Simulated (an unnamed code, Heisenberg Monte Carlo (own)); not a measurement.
**HfCrAgS4: the spin model worked by hand**

The couplings of HfCrAgS4 come from one DFT run. What ordering temperature do they give in mean field, and can the program's values be reproduced by hand?

Method: PBEsol with U = 3.5 eV on Cr d; plane-wave spin-polarised DFT, collinear, default PAW files, exchange couplings from one run's states, in the unnamed code.

In doubt: couplings from runs with rigid moments are approximate, which bears on exchange couplings and what follows from them.

## (1) Starting point

It takes space group Cm (No. 8, monoclinic). The conventional cell has a = 14.178 Å, b = 3.602 Å, c = 6.099 Å, α = 90.00°, β = 114.62°, γ = 90.00°. Nearest to Hf lie 6 S at 2.50 to 2.58 Å. Nearest to Cr lie 6 S at 2.43 to 2.47 Å. Ag has 6 S at 2.69 to 2.81 Å nearest. Nearest to S lie 2 Cr at 2.44 Å and 1 Hf at 2.50 Å and 1 Ag at 2.69 Å. Nearest to S lie 1 Cr at 2.47 Å and 2 Hf at 2.51 Å and 1 Ag at 2.78 Å. Nearest to S lie 1 Cr at 2.43 Å and 2 Hf at 2.58 Å and 2 Ag at 2.81 Å. Farther neighbours and most contacts between anions are not listed.

## (2) The couplings

File input.yaml:

```yaml
crystal:
  lattice:
    - [7.0890798228, -1.8009185, 0.0]
    - [7.0890798228, 1.8009185, 0.0]
    - [-5.0808667794, 0.0, 11.0885389434]
  atoms:
    - { symbol: Hf, position: [0.753259, 0.753259, 0.3836425] }
    - { symbol: Hf, position: [0.753259, 0.753259, 0.8836425] }
    - { symbol: Cr, position: [0.246184, 0.246184, 0.1162615], spin: 3.0 }
    - { symbol: Cr, position: [0.246184, 0.246184, 0.6162615], spin: -3.0 }
    - { symbol: Ag, position: [0.501651, 0.501651, 0.25967] }
    - { symbol: Ag, position: [0.501651, 0.501651, 0.75967] }
    - { symbol: S, position: [0.638063, 0.638063, 0.49295] }
    - { symbol: S, position: [0.638063, 0.638063, 0.99295] }
    - { symbol: S, position: [0.366489, 0.366489, 0.0170945] }
    - { symbol: S, position: [0.366489, 0.366489, 0.5170945] }
    - { symbol: S, position: [0.14334, 0.14334, 0.2338395] }
    - { symbol: S, position: [0.14334, 0.14334, 0.7338395] }
    - { symbol: S, position: [0.851014, 0.851014, 0.246542] }
    - { symbol: S, position: [0.851014, 0.851014, 0.746542] }
magnetization:
  spin_polarized: true
kpoints:
  mp_grid: { grid: [8, 8, 2] }
  band_path:
    path:
      - [0.0, 0.0, 0.0]
      - [-0.2695217048, 0.2695217048, 0.0]
      - [0.2695217048, 0.7304782952, 0.0]
      - [0.5, 0.5, 0.0]
      - [0.0, 0.0, 0.0]
      - [0.5, 0.5, -0.5]
      - [0.2600689714, 0.7399310286, -0.5]
    npoints: 11
hamiltonian:
  xc: pbesol
  hubbard:
    sites: [{ species: Cr, l: d, u_eff: 3.5, starting_ns: occupation_matrices }]
    projectors: ortho-atomic
scf:
  occupations: { method: fermi_dirac, width: 0.1 }
  lower_state_search: "off"
output:
  write_bands: true
  eigenstates:
    nscf_kmesh: { grid: [8, 8, 3] }
    top_band: c124
    exchange_couplings: { magnetic: [{ species: Cr }], moments: rigid }
checkpoint:
  read: ground.run
```

Launch:

```console
$ dft run input.yaml --threads 4 --pin off --max-ram 8192MiB --backend cpu --events-out ev --progress --plain --runs-dir out
```

Numbers of over 12 decimals in the logs are rounded to 6 here.

The log of the run:

```text
hamiltonian.hubbard.sites[].starting_ns: atoms 2, 3 take their starting occupation matrices from occupation_matrices, whose run converged
Engine: dft, aarch64-unknown-linux-gnu
Pseudopotentials: kind: paw
Pseudopotential: Hf, paw, valence charge 26, recommended cutoff 420 eV (normal), Hf.paw
Pseudopotential: Cr, paw, valence charge 14, recommended cutoff 420 eV (normal), Cr.paw
[...]
k-point 1 ↑: bands = [... 79 lower, 8.5808, 8.7196, 8.7993, 8.8084, 10.3572, 10.3666, 10.7835, 11.0545, ... 17 higher]
  k-point 2 ↑: bands = [... 79 lower, 8.5218, 8.7691, 8.8201, 8.9215, 10.6463, 10.7619, 10.9151, 11.0962, ... 17 higher]
  k-point 41 ↓: bands = [... 79 lower, 8.6435, 8.8429, 8.9630, 9.0845, 10.4499, 10.5880, 10.6913, 11.0769, ... 17 higher]
Occupation matrices written to <dir>
[key lines of the parts left out:]
SCF converged after 3 iterations
Magnetization: -0.0000 μB (83.0000 up, 83.0000 down)
Free energy (F): -60026.753524 eV
Fermi energy:    9.763591 eV
```

It took 11 min on 4 threads of Arm Neoverse V1, shared host; peak memory 4.8 GiB; 46 min of CPU time.

This run about the antiferromagnetic state, at rigid moments, gave the couplings below. The convention is E = −Σ J_ij e_i·e_j over ordered pairs of unit vectors, so every pair counts twice and J > 0 favours parallel moments. The Cr atoms that carry the moments see the same couplings, so one of them stands for all; s is +1 for neighbours whose moment is parallel in this state and −1 for opposed ones.

```
distance (Å)  neighbours z   s  J (meV)
        3.60             2  +1     7.36
        6.10             2  -1    0.521
        7.08             4  -1   -0.963
        7.20             2  +1   -0.715
        7.31             4  +1   0.0116
        7.39             4  -1  -0.0761
        8.91             4  +1  -0.0137
        8.98             4  -1   -0.122
```

Shells beyond 8.98 Å are left out: from this cut on the running sum stays, over the next shells, within 2.5 % of the sum out to 11.5 Å, so closeness to the program's value is partly built in; the exercise shows the formula.

## (3) Mean-field temperature

In mean field each spin sees h = 2 J₀ m along its own direction, with J₀ = Σ z s J (the 2 comes from counting each pair twice). For classical unit spins m = coth x − 1/x with x = h/k_BT, which is x/3 for small x, so order sets in at k_BT = 2 J₀/3.

| distance (Å) | z × s × J | term (meV) | running J₀ (meV) | 2 J₀/3k_B (K) |
| --- | --- | --- | --- | --- |
| 3.60 | 2 × (+1) × (7.36) | 14.7 | 14.7 | 114 |
| 6.10 | 2 × (-1) × (0.521) | -1.04 | 13.7 | 106 |
| 7.08 | 4 × (-1) × (-0.963) | 3.85 | 17.5 | 136 |
| 7.20 | 2 × (+1) × (-0.715) | -1.43 | 16.1 | 125 |
| 7.31 | 4 × (+1) × (0.0116) | 0.0464 | 16.1 | 125 |
| 7.39 | 4 × (-1) × (-0.0761) | 0.304 | 16.5 | 127 |
| 8.91 | 4 × (+1) × (-0.0137) | -0.0548 | 16.4 | 127 |
| 8.98 | 4 × (-1) × (-0.122) | 0.488 | 16.9 | 131 |

With k_B = 0.08617 meV/K: T = 2 × 16.88 / (3 × 0.08617) = 131 K. The program, summing all shells, gives 131 K.

## (4) A check against total energies

The energy of a collinear order is −Σ z s J a spin, with the signs s of that order. Summed by program over every pair out to 11.5 Å, against the free energies of self-consistent runs at a smearing of 0.1 eV (meV a magnetic atom, above «antiferro q=(0,0,1/2) +−»; q in fractions of the reciprocal vectors of the smallest cell):

| typed order | from the couplings | self-consistent | largest moment (μB) |
| --- | --- | --- | --- |
| ferro + | 7.20 | 6.35 | 2.97 |
| antiferro q=(0,1/2,0) +− | 28.0 | 32.2 | 2.94 |
| antiferro q=(0,1/2,1/2) +− | 38.0 | 41.3 | 2.93 |

## (5) Outcome

```json
{"J₀ from the table": "16.9 meV", "mean-field temperature by hand": "131 K", "mean-field temperature of the program": "131 K"}
```

What this shows: The table gives J₀ = 16.9 meV and a mean-field temperature of 131 K, 0.39 % from the program's value. Summed by distance, the neighbours at 3.60 Å support the order most, with 14.7 meV. The negative terms, 3 of 8, work against the order and lower J₀ by 2.53 meV together. The couplings miss the energies of the other orders by up to 13 %; leaving out the last 1 Å of pairs moves the sums by up to 0.159 meV. Fluctuations lower the estimate: 58.0 K by Tyablikov and 57.5 K by Monte Carlo (own code), smoothed heat-capacity peak, against 131 K in mean field.

**Limits.** In sibling runs with other settings (the Hubbard U; 2 of 2 at rigid moments) this order has 113 K in mean field; it is not, or not firmly, in 1 (U = 0). This exercise is set only for crystals whose listed pairs give the program's mean-field value within 4 %, so that agreement is no test of the method. Temperatures are for classical spins of fixed length. Couplings at rigid moments can miss size and sign. The cell is a computed entry of a database, at its computed volume; whether it is the phase that this substance takes at low temperature was not checked, so the results belong to this structure alone. The program's own search for lower states was off in the run that this rests on.

[Logs and program files are shortened in this print: banners, set-up blocks, solver, clock and traceback lines can be left out without a mark of their own.]

[Logs are printed without paths, hosts, clocks, repeated set-up lines and the standing remarks that a program may print on its own settings, such as how far it seeks lower states.]

[Hosts, paths, dates, database ids (printed as entryN), source tags and the programs' standing remarks are cut or masked in the printed files.]

[Where a cell is said to come from a database of computed structures, the database is the Materials Project.]
